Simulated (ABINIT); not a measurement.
Planning a run of ABINIT 10.8.3.22 (patched build) on NiO2 (P-3m1). The input:

```
acell 3*1.0 Angstrom
rprim 
  2.798781865034 -0.000000000008 0.000000000000
  -1.399390932510 2.423816194775 0.000000000000
  0.000000000000 0.000000000000 4.618273000000
ntypat 2
znucl 28 8
natom 3
typat 1 2 2
xred 
  0.000000000000 0.000000000000 0.500000000000
  0.666666666667 0.333333333333 0.706039000000
  0.333333333333 0.666666666667 0.293961000000
pp_dirpath "pseudos"
pseudos "Ni.upf, O.upf"
ecut 45
ngkpt 6 6 4
nshiftk 1
shiftk 0 0 0
kptopt 1
chksymbreak 0
istwfk *1
occopt 1
irdwfk 1
optdriver 3
nband 35
ecuteps 4.2
inclvkb 2
awtr 1
symchi 1
indata_prefix "in"
outdata_prefix "out"
tmpdata_prefix "tmp"
```

```sh
abinit run.abi > log
```

Q: How long will it take on 1 MPI rank of Arm Neoverse V2, shared host, and how much memory?

It took 85 s; on shared hardware allow 42 s to 2.8 min. Peak host memory was 0.4 GiB.

[Paths, hosts, dates, memory and timing lines, banners, echoed tables and standing remarks are left out of the program output.]

[Logs are printed without paths, hosts, clocks, repeated set-up lines and the standing remarks that a program may print on its own settings, such as how far it seeks lower states.]

[Runs of the session that timed out or met a known fault of the program may be left out.]

[Hosts, paths, dates, database ids (printed as entryN), source tags and the programs' standing remarks are cut or masked in the printed files.]

[G0W0 gaps are taken among the corrected bands and points alone; a level outside them can change the order at an edge.]

[Where the unnamed code stands beside ABINIT at settings called matched, ABINIT's density can come from a denser mesh and the files from another edition; pairs whose starting gaps differed by over 0.03 eV were left out, so agreement reads better than it is.]
